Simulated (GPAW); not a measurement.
## SnS (puckered monolayer (GeS type)): G0W0 with GPAW, start to end

Wanted: ground state, empty states, screening and self-energy for SnS (puckered monolayer (GeS type)).

Program: GPAW 26.7.0. Level of theory: LDA and many-body steps on it, plane waves. Results are calculated unless marked as measured.

**What was measured.**

- Gap 1.95 eV: optical gap from PL emission peak; micro-photoluminescence, 543 nm excitation; 300 K; monolayer (liquid-exfoliated sheets drop-cast on SiO2) on SiO2 (“Liquid Phase Isolation of SnS Monolayers with Enhanced Optoelectronic Properties”, 2022, pmc:9951343).

### 1. The structure

The cell holds 4 atoms: 2 Sn and 2 S. Cell: a = 4.371 Å, b = 3.642 Å, c = 13.400 Å, α = 90.0°, β = 90.0°, γ = 90.0°. Vacuum lies along c.

The start is a generated structure, not a measured one.

### 2. Relaxation

This step: GPAW 26.7.0; DFT, LDA, plane waves, PAW.

Gaps follow bond lengths, so the structure is brought to rest first.

Contents of run.py:

```python
import json
import numpy as np
from gpaw.mpi import world
from ase import Atoms
from ase.constraints import FixSymmetry
from ase.filters import FrechetCellFilter
from ase.optimize import BFGS
from gpaw import GPAW, PW, FermiDirac

atoms = Atoms(['Sn', 'S', 'Sn', 'S'],
    cell=[[4.3709538600, 0.0000000000, 0.0000000000],
      [0.0000000000, 3.6424615500, 0.0000000000],
      [0.0000000000, 0.0000000000, 13.4000000000]],
    scaled_positions=[[0.1000000000, 0.0000000000, 0.5906084963],
      [0.5000000000, 0.5000000000, 0.5761111368],
      [0.6000000000, 0.5000000000, 0.4093915037],
      [0.0000000000, 0.0000000000, 0.4238888632]],
    pbc=(True, True, False))
atoms.set_constraint(FixSymmetry(atoms))
atoms.calc = GPAW(mode=PW(550),
    xc='LDA',
    kpts={'size': (6, 8, 1), 'gamma': True},
    occupations=FermiDirac(0.02),
    convergence={'density': 1e-5},
    txt='relax.txt')
steps = []
opt = BFGS(FrechetCellFilter(atoms, mask=[1, 1, 0, 0, 0, 1]), logfile='bfgs.log')
opt.attach(lambda: steps.append([atoms.get_potential_energy(), atoms.cell[:], atoms.positions.copy(), atoms.get_forces()]))
converged = opt.run(fmax=0.03, steps=50)
res = {'converged': bool(converged), 'steps': steps, 'cell': atoms.cell[:], 'frac': atoms.get_scaled_positions()}

if world.rank == 0:
    with open('result.json', 'w') as f:
        json.dump(res, f, default=lambda x: x.tolist())
```

On the command line:

```sh
mpirun -n 16 gpaw python run.py
```

Numbers of over 12 decimals in the logs are rounded to 6 here.

What it wrote:

```text
Step     Time          Energy          fmax
BFGS:    0       -19.209325        3.398305
BFGS:    1       -19.682612        2.083841
BFGS:    2       -20.046394        0.664425
[...]
BFGS:   19       -20.192000        0.066816
BFGS:   20       -20.192570        0.015909
```

Wall time 2.2 min (16 MPI ranks of Arm Neoverse V2, shared host); peak memory 4 GiB; 29 min of CPU time.

The steps of the relaxation:

| step | energy less that of the first step (eV) | largest force (eV/Å) |
| --- | --- | --- |
| 1 | 0.0000 | 3.3983 |
| 2 | -0.4733 | 2.0836 |
| 3 | -0.8371 | 0.6638 |
| 4 | -0.8909 | 0.1908 |
| 5 | -0.8984 | 0.0959 |
| 6 | -0.9015 | 0.1243 |
| 7 | -0.9097 | 0.1642 |
| 8 | -0.9217 | 0.1733 |
| 9 | -0.9356 | 0.1462 |
| 10 | -0.9441 | 0.0415 |
| 11 | -0.9478 | 0.1075 |
| 12 | -0.9511 | 0.1420 |
| 13 | -0.9569 | 0.1860 |
| 14 | -0.9625 | 0.1850 |
| 15 | -0.9660 | 0.1557 |
| 16 | -0.9680 | 0.1478 |
| 17 | -0.9705 | 0.1445 |
| 18 | -0.9741 | 0.1521 |
| 19 | -0.9791 | 0.1360 |
| 20 | -0.9827 | 0.0670 |
| 21 | -0.9832 | 0.0160 |

The atoms that moved most (Å):

| atom | dx | dy | dz | length |
| --- | --- | --- | --- | --- |
| Sn3 | -0.127 | 0.000 | -0.242 | 0.273 |
| Sn1 | -0.127 | 0.000 | 0.242 | 0.273 |
| S2 | 0.127 | 0.000 | 0.058 | 0.139 |
| S4 | 0.127 | 0.000 | -0.058 | 0.139 |

The relaxed structure:

```xyz
4
Lattice="4.0238 0.0000 0.0000 0.0000 3.9775 0.0000 0.0000 0.0000 13.4000" Properties=species:S:1:pos:R:3
Sn    0.2758    0.0000    8.1564
S     2.1385    1.9887    7.7783
Sn    2.2877    1.9887    5.2436
S     0.1265    0.0000    5.6217
```

### 3. Ground state

The ground-state density comes first.

Contents of run.py:

```python
import json
import numpy as np
from gpaw.mpi import world
from ase import Atoms
from gpaw import GPAW, PW, FermiDirac

atoms = Atoms(['Sn', 'S', 'Sn', 'S'],
    cell=[[4.0238411343, 0.0000000000, 0.0000000000],
      [0.0000000000, 3.9774756186, 0.0000000000],
      [0.0000000000, 0.0000000000, 13.4000000000]],
    scaled_positions=[[0.0685467849, 0.0000000000, 0.6086847123],
      [0.5314451279, 0.5000000000, 0.5804681224],
      [0.5685467849, 0.5000000000, 0.3913152877],
      [0.0314451279, 0.0000000000, 0.4195318776]],
    pbc=(True, True, False))
calc = GPAW(mode=PW(450),
    xc='LDA',
    kpts={'size': (8, 8, 1), 'gamma': True},
    occupations=FermiDirac(0.001),
    nbands=-8,
    convergence={'density': 1e-6, 'bands': -3},
    maxiter=100,
    txt='gs.txt')
atoms.calc = calc
res = {'energy': atoms.get_potential_energy()}
kpts = calc.get_ibz_k_points()
res['kpts'] = kpts
res['eigenvalues'] = [calc.get_eigenvalues(kpt=k) for k in range(len(kpts))]
res['n_electrons'] = calc.get_number_of_electrons()
calc.write('gs.gpw')

if world.rank == 0:
    with open('result.json', 'w') as f:
        json.dump(res, f, default=lambda x: x.tolist())
```

On the command line:

```sh
mpirun -n 16 gpaw python run.py
```

What it wrote:

```text
__  _  _
 | _ |_)|_||  |
 |__||  | ||/\| - 26.7.0

Input parameters:
  mode=PW(ecut=450.000000),
  convergence={'density': 1e-06, 'bands': -3},
  kpts=MonkhorstPack(size=(8, 8, 1), gamma=True),
  maxiter=100,
  nbands=-8,
  occupations=Occupations(name='fermi-dirac', width=0.001, fixmagmom=False),
  xc=XC(name='LDA')
  [... matrices ...]
Diagonalizing LCAO Hamiltonian
Converting LCAO to pw mode
   .---------.
  /|         |
 * |         |
 | |         |
 | |         |
 | |         |
 | |         |
 | |         |
 |Sn   S     |
 | |         |
 | |         |
 S |    Sn   |
 | |         |
 | |         |
 | |         |
 | |         |
 | .---------.
 |/         /
 *---------*

Atoms  # Å, Bohr magnetons
|   | symbol |        x |        y |        z |    initial magnetic moments |
| 0 |     Sn | 0.275821 | 0.000000 | 8.156375 | ( 0.0000,  0.0000,  0.0000) |
| 1 |      S | 2.138451 | 1.988738 | 7.778273 | ( 0.0000,  0.0000,  0.0000) |
| 2 |     Sn | 2.287742 | 1.988738 | 5.243625 | ( 0.0000,  0.0000,  0.0000) |
| 3 |      S | 0.126530 | 0.000000 | 5.621727 | ( 0.0000,  0.0000,  0.0000) |

Unit cell  # Å
| periodic |        x |        y |         z |   lengths |    angles |
|      yes | 4.023841 | 0.000000 |  0.000000 |  4.023841 | 90.000000 |
|      yes | 0.000000 | 3.977476 |  0.000000 |  3.977476 | 90.000000 |
|       no | 0.000000 | 0.000000 | 13.400000 | 13.400000 | 90.000000 |

Number of symmetries: 2
Symmetry operations  # r_c * U_cc + t_c -> r_c
|   | kind |            matrix            |
| 0 |  E   |  1, 0, 0,  0, 1, 0,  0, 0, 1 |
| 1 |  σ   |  1, 0, 0,  0,-1, 0,  0, 0, 1 |

BZ-sampling:
  Number of BZ points: 64
  Number of IBZ points: 25

  Monkhorst-Pack size: [8, 8, 1]
  Monkhorst-Pack shift: [0.0625, 0.0625, 0.0]

K-points  # in reciprocal-cell coordinates
|     |                                coordinates |     weight |
|   0 | (  0.00000000,   0.00000000,   0.00000000) | 0.01562500 |
|   1 | (  0.00000000,   0.12500000,   0.00000000) | 0.03125000 |
|   2 | (  0.00000000,   0.25000000,   0.00000000) | 0.03125000 |
|   3 | (  0.00000000,   0.37500000,   0.00000000) | 0.03125000 |
|   4 | (  0.00000000,   0.50000000,   0.00000000) | 0.01562500 |
|   5 | (  0.12500000,   0.00000000,   0.00000000) | 0.03125000 |
|   6 | (  0.12500000,   0.12500000,   0.00000000) | 0.06250000 |
|   7 | (  0.12500000,   0.25000000,   0.00000000) | 0.06250000 |
|   8 | (  0.12500000,   0.37500000,   0.00000000) | 0.06250000 |
|   9 | (  0.12500000,   0.50000000,   0.00000000) | 0.03125000 |
| ... |                                            |            |
|  24 | (  0.50000000,   0.50000000,   0.00000000) | 0.01562500 |

Plane wave coefficients: 4676
Cutoff: 450.000000 eV

Spin-components: 1 (collinear spins)
Bands:           28
Projectors:      22
Spin-degeneracy: 2
Datatype:        complex128

  Storage: CPU
  Wave functions: 51_464_000 bytes (3_216_500 per core)
  Projectors: 44_112_000 bytes (2_757_000 per core)
  [... matrices ...]
Parallelization:
  kpt:    16
  domain: 1
  band:   1

Density:
  Valence electrons: 40.0
  Components: 1
  Grid points: [20 20 70]
  Charge: 0.0  # |e|

Potential:
  Grid points: [20 20 70]

species:
  Sn:
    name:    Tin
    Z:       50.0
    valence: 14
    core:    36
    charge:  0.0  # [|e|]
    compensation charges:
      type: gauss
      rc: 0.38  # [Å]
      lmax: 2
    cutoffs:
      filter: 2.23  # [Å]
      core: 2.35  # [Å]
    projectors
    | kind |    occ | energy [eV] | rcut [Å] |
    |   5s |  2.000 |     -10.799 |    1.201 |
    |   5p |  2.000 |      -3.869 |    1.270 |
    |   4d | 10.000 |     -25.910 |    1.185 |
    |    s |        |      16.413 |    1.201 |
    |    p |        |      23.342 |    1.270 |
    |    d |        |       1.302 |    1.185 |

    Using partial waves for Sn as LCAO basis

  S:
    name:    Sulfur
    Z:       16.0
    valence: 6
    core:    10
    charge:  0.0  # [|e|]
    compensation charges:
      type: gauss
      rc: 0.24  # [Å]
      lmax: 2
    cutoffs:
      filter: 1.77  # [Å]
      core: 1.66  # [Å]
    projectors
    | kind |    occ | energy [eV] | rcut [Å] |
    |   3s |  2.000 |     -17.278 |    0.974 |
    |   3p |  4.000 |      -7.106 |    0.979 |
    |    s |        |       9.933 |    0.974 |
    |    p |        |      20.105 |    0.979 |
    |    d |        |       0.000 |    0.900 |

    Using partial waves for S as LCAO basis

Reference energy: -357380.341509  # eV

eigensolver:
  PPCG
  Converge bands: -3
  niter=2

density mixing:
  MSR1-Mixer
  Pratt-step length: 0.05
  Maximum mixing coefficient: 0.75
  Old densities: 10
  SVD Regularization: 0.005
  Good broyden scale: 1.0
  Trust region scale: 1.0
  Backstep threshold: 4.0
  History deletion threshold: 6.0
  Fourier metric: weight=20.0, sigma=0.015

occupation numbers:
  Fermi-Dirac:
    width: 0.0010  # eV

poisson solver:
  ecut: 3600.000000  # eV

xc functional:
  name: None

Initialization done in: 0.848 s

convergence criteria:
- Maximum integral of absolute [dens]ity change: 1e-06 electrons / valence electron
- Maximum [total energy] change in last 3 cyles: 0.0005 eV / valence electron
- Maximum integral of absolute [eigenst]ate change: 4e-08 eV^2 / valence electron
maximum number of iterations: 100

SCF iterations
|iter     |     time |      energy | eigst |  dens |
|iter:   1|  |  -20.727046 | +0.62 |       |
|iter:   2|  |  -20.596940 | -0.52 | -1.22 |
|iter:   3|  |  -20.116750 | -1.11 | -1.27 |
|iter:   4|  |  -20.104573 | -2.07 | -1.77 |
|iter:   5|  |  -20.100871c| -2.43 | -2.20 |
|iter:   6|  |  -20.100331c| -3.54 | -2.55 |
|iter:   7|  |  -20.100380c| -4.43 | -3.37 |
|iter:   8|  |  -20.100338c| -4.86 | -3.49 |
|iter:   9|  |  -20.100339c| -6.07 | -4.01 |
|iter:  10|  |  -20.100339c| -6.98 | -4.66 |
|iter:  11|  |  -20.100339c| -7.49c| -5.28 |
|iter:  12|  |  -20.100339c| -7.91c| -5.73 |
|iter:  13|  |  -20.100339c| -8.32c| -6.14c|

Converged in 13 steps
SCF loop duration: 4.749 s (0.365 s/step)
Energy contributions relative to reference atoms: (reference = -357380.341509)
  [... matrices ...]
Energy contributions:
  Kinetic:          25.238198
  Coulomb:         -25.264785
  Zero:              0.079340
  External:          0.000000
  Xc:              -20.153091
  Entropy:          -0.000000
  Spinorbit:         0.000000
  ----------------------------
  Free energy:     -20.100339
  Extrapolated:    -20.100339

dipole moment: (-20.331946, -26.320147, 0.000018)  # |e|*Ang

Fermi level: 0.325
Eigenvalues  # (at kpt = [0.000, 0.000, 0.000])
| band index |      eig [eV] | occ [0-2] |
|          0 |       -20.984 |     2.000 |
|        ... |               |           |
|         12 |        -6.667 |     2.000 |
|         13 |        -4.315 |     2.000 |
|         14 |        -4.072 |     2.000 |
|         15 |        -3.585 |     2.000 |
|         16 |        -3.546 |     2.000 |
|         17 |        -2.041 |     2.000 |
|         18 |        -2.031 |     2.000 |
|         19 |        -0.074 |     2.000 |
|         20 |         1.155 |     0.000 |
|         21 |         3.475 |     0.000 |
|         22 |         3.503 |     0.000 |
|         23 |         4.553 |     0.000 |
|         24 |         4.784 |     0.000 |
|         25 |         5.369 |     0.000 |
|         26 |         5.759 |     0.000 |
|         27 |         6.048 |     0.000 |

Gap: 1.167 eV
Transition (v -> c):
  (s=0, k=15, n=19, [0.38, 0.00, 0.00]) -> (s=0, k=0, n=20, [0.00, 0.00, 0.00])
Direct/indirect transitions are different
Direct gap: 1.228 eV
Transition at: (s=0, k=0, n=19, [0.00, 0.00, 0.00])
vacuum-level: 4.617  # V
# Writing to gs.gpw (mode='')
  [... matrices ...]
```

Wall time 7.4 s (16 MPI ranks); peak memory 3 GiB.

Numbers from this step:

```
total energy               : -20.10 eV
gap                        : 1.167 eV
k of the valence top       : 0.375, 0, 0
k of the conduction bottom : 0, 0, 0
least direct gap           : 1.228 eV
```

The gap is indirect, with the least direct gap 0.06 eV higher.

### 4. Bands along the symmetry lines

Levels along a band path, at the cheap level, show where the edges lie and whether the meshes to come will hold them.

Contents of run.py:

```python
import json
import numpy as np
from gpaw.mpi import world
from gpaw import GPAW

path = [[0.000000, 0.000000, 0.000000],
    [0.062500, 0.000000, 0.000000],
    [0.125000, 0.000000, 0.000000],
    [0.187500, 0.000000, 0.000000],
    [0.250000, 0.000000, 0.000000],
    [0.312500, 0.000000, 0.000000],
    [0.375000, 0.000000, 0.000000],
    [0.437500, 0.000000, 0.000000],
    [0.500000, 0.000000, 0.000000],
    [0.500000, 0.062500, 0.000000],
    [0.500000, 0.125000, 0.000000],
    [0.500000, 0.187500, 0.000000],
    [0.500000, 0.250000, 0.000000],
    [0.500000, 0.312500, 0.000000],
    [0.500000, 0.375000, 0.000000],
    [0.500000, 0.437500, 0.000000],
    [0.500000, 0.500000, 0.000000],
    [0.437500, 0.500000, 0.000000],
    [0.375000, 0.500000, 0.000000],
    [0.312500, 0.500000, 0.000000],
    [0.250000, 0.500000, 0.000000],
    [0.187500, 0.500000, 0.000000],
    [0.125000, 0.500000, 0.000000],
    [0.062500, 0.500000, 0.000000],
    [0.000000, 0.500000, 0.000000],
    [0.000000, 0.437500, 0.000000],
    [0.000000, 0.375000, 0.000000],
    [0.000000, 0.312500, 0.000000],
    [0.000000, 0.250000, 0.000000],
    [0.000000, 0.187500, 0.000000],
    [0.000000, 0.125000, 0.000000],
    [0.000000, 0.062500, 0.000000],
    [0.000000, 0.000000, 0.000000]]
calc = GPAW('gs.gpw').fixed_density(kpts=path,
    symmetry='off',
    nbands=30,
    convergence={'bands': 26},
    txt='bands.txt')
res = {}
kpts = calc.get_ibz_k_points()
res['kpts'] = kpts
res['eigenvalues'] = [calc.get_eigenvalues(kpt=k) for k in range(len(kpts))]
res['n_electrons'] = calc.get_number_of_electrons()

if world.rank == 0:
    with open('result.json', 'w') as f:
        json.dump(res, f, default=lambda x: x.tolist())
```

On the command line:

```sh
mpirun -n 16 gpaw python run.py
```

What it wrote:

```text
Diagonalizing LCAO Hamiltonian
Converting LCAO to pw mode
convergence criteria:
- Maximum integral of absolute [eigenst]ate change: 4e-08 eV^2 / valence electron
maximum number of iterations: 100

SCF iterations
|iter     |     time |      energy | eigst |  dens |
|iter:   1|  |             | +0.77 |       |
|iter:   2|  |             | -0.19 |       |
|iter:   3|  |             | -0.96 |       |
[...]
|iter:  11|  |             | -6.32 |       |
|iter:  12|  |             | -6.92 |       |
|iter:  13|  |             | -7.61c|       |
SCF steps: 13
  __  _  _
 | _ |_)|_||  |
 |__||  | ||/\| - 26.7.0

Input parameters:
  mode=PW(ecut=450.000000),
  convergence={'bands': 26},
  gpts=array([20, 20, 70]),
  kpts=KPoints(kpts=array([[0.    , 0.    , 0.    ],
         [0.0625, 0.    , 0.    ],
         [0.125 , 0.    , 0.    ],
         [0.1875, 0.    , 0.    ],
         [0.25  , 0.    , 0.    ],
         [0.3125, 0.    , 0.    ],
         [0.375 , 0.    , 0.    ],
[...]
[0.5   , 0.0625, 0.    ],
[...]
[0.5   , 0.1875, 0.    ],
[...]
[0.5   , 0.3125, 0.    ],
[...]
[0.1875, 0.5   , 0.    ],
[...]
[0.0625, 0.5   , 0.    ],
[...]
[0.    , 0.25  , 0.    ],
         [0.    , 0.1875, 0.    ],
         [0.    , 0.125 , 0.    ],
         [0.    , 0.0625, 0.    ],
         [0.    , 0.    , 0.    ]])),
  maxiter=100,
  nbands=30,
  occupations=Occupations(name='fermi-dirac', width=0.001, fixmagmom=False),
  parallel={},
  symmetry=Symmetry(point_group=False, time_reversal=False),
  xc=XC(name='LDA')
  [... matrices ...]
timing:  # [seconds]
  Total: 0.027  # ━━━━━━━━━━━━━━━━━━━━━━━━━━━━━━━━━━━━━━━━━━━━━━━━━━━━━━━━━━━
```

It took 8.5 s on 16 MPI ranks; peak memory 2.8 GiB.

Numbers from this step:

* gap: 1.167 eV
* k of the valence top: 0.375, 0, 0
* k of the conduction bottom: 0, 0, 0
* least direct gap: 1.228 eV

The gap is 1.167 eV, as in the run before at this level.

The electronic bands at the labelled points (eV, zero at the top of the highest filled band):

| point | band 17 | band 18 | band 19 | band 20 | band 21 | band 22 | band 23 | band 24 |
| --- | --- | --- | --- | --- | --- | --- | --- | --- |
| Γ | -3.53 | -2.03 | -2.02 | -0.06 | 1.17 | 3.49 | 3.52 | 4.57 |
| halfway | -2.82 | -1.76 | -0.60 | -0.59 | 1.80 | 2.26 | 3.13 | 3.74 |
| X | -1.98 | -1.98 | -0.49 | -0.49 | 1.83 | 1.83 | 2.57 | 2.57 |
| halfway | -2.48 | -2.48 | -1.63 | -1.63 | 2.54 | 2.54 | 3.90 | 3.90 |
| S | -3.74 | -3.74 | -1.85 | -1.85 | 3.69 | 3.69 | 4.39 | 4.39 |
| halfway | -2.50 | -2.50 | -1.66 | -1.66 | 2.52 | 2.52 | 3.86 | 3.86 |
| Y | -1.99 | -1.99 | -0.55 | -0.55 | 1.77 | 1.77 | 2.50 | 2.50 |
| halfway | -2.85 | -1.77 | -0.66 | -0.58 | 1.79 | 2.26 | 3.09 | 3.80 |
| Γ | -3.53 | -2.03 | -2.02 | -0.06 | 1.17 | 3.49 | 3.52 | 4.57 |

### 5. Empty states on the mesh, 8×8×1 mesh, 358 bands

The sums over transitions need many empty states on a uniform mesh; this step solves for them.

Contents of run.py:

```python
import json
import numpy as np
from gpaw.mpi import world
from gpaw import GPAW

calc = GPAW('gs.gpw').fixed_density(kpts={'size': (8, 8, 1), 'gamma': True},
    parallel={'domain': 1, 'band': 1},
    txt='nscf.txt')
calc.diagonalize_full_hamiltonian(nbands=358)
calc.write('full.gpw', mode='all')
res = {}
kpts = calc.get_ibz_k_points()
res['kpts'] = kpts
res['eigenvalues'] = [calc.get_eigenvalues(kpt=k) for k in range(len(kpts))]
res['n_electrons'] = calc.get_number_of_electrons()

if world.rank == 0:
    with open('result.json', 'w') as f:
        json.dump(res, f, default=lambda x: x.tolist())
```

On the command line:

```sh
mpirun -n 16 gpaw python run.py
```

What it wrote:

```text
Diagonalizing LCAO Hamiltonian
Converting LCAO to pw mode
convergence criteria:
- Maximum integral of absolute [eigenst]ate change: 4e-08 eV^2 / valence electron
maximum number of iterations: 100

SCF iterations
|iter     |     time |      energy | eigst |  dens |
|iter:   1|  |             | +0.64 |       |
|iter:   2|  |             | -0.39 |       |
|iter:   3|  |             | -1.00 |       |
[...]
|iter:  10|  |             | -6.30 |       |
|iter:  11|  |             | -7.01 |       |
|iter:  12|  |             | -7.62c|       |
SCF steps: 12
  __  _  _
 | _ |_)|_||  |
 |__||  | ||/\| - 26.7.0

Input parameters:
  mode=PW(ecut=450.000000),
  convergence={'density': 1e-06, 'bands': -3},
  gpts=array([20, 20, 70]),
  kpts=MonkhorstPack(size=(8, 8, 1), gamma=True),
  maxiter=100,
  nbands=28,
  occupations=Occupations(name='fermi-dirac', width=0.001, fixmagmom=False),
  parallel={'domain': 1, 'band': 1},
  xc=XC(name='LDA')
Matrix size: 4595x4595
# Writing to full.gpw (mode='all')
  [... matrices ...]

timing:  # [seconds]
  Total: 214.325  # ━━━━━━━━━━━━━━━━━━━━━━━━━━━━━━━━━━━━━━━━━━━━━━━━━━━━━━━━━
```

Wall time 3.7 min (16 MPI ranks); peak memory 25 GiB.

This step gave:

```yaml
gap: 1.167 eV
k_of_the_valence_top: 0.375, 0, 0
k_of_the_conduction_bottom: 0, 0, 0
least_direct_gap: 1.228 eV
k_points_computed: 25
lowest_point_of_the_top_converged_band_above_the_valence_top: 75.0769 eV
```

On this mesh the gap is 1.167 eV.

(Continued in part 2 of 2.)

[Paths, hosts, dates, memory and timing lines, banners, echoed tables and standing remarks are left out of the program output.]

[Logs are printed without paths, hosts, clocks, repeated set-up lines and the standing remarks that a program may print on its own settings, such as how far it seeks lower states.]

[Runs of the session that timed out or met a known fault of the program may be left out.]

[Hosts, paths, dates, database ids (printed as entryN), source tags and the programs' standing remarks are cut or masked in the printed files.]
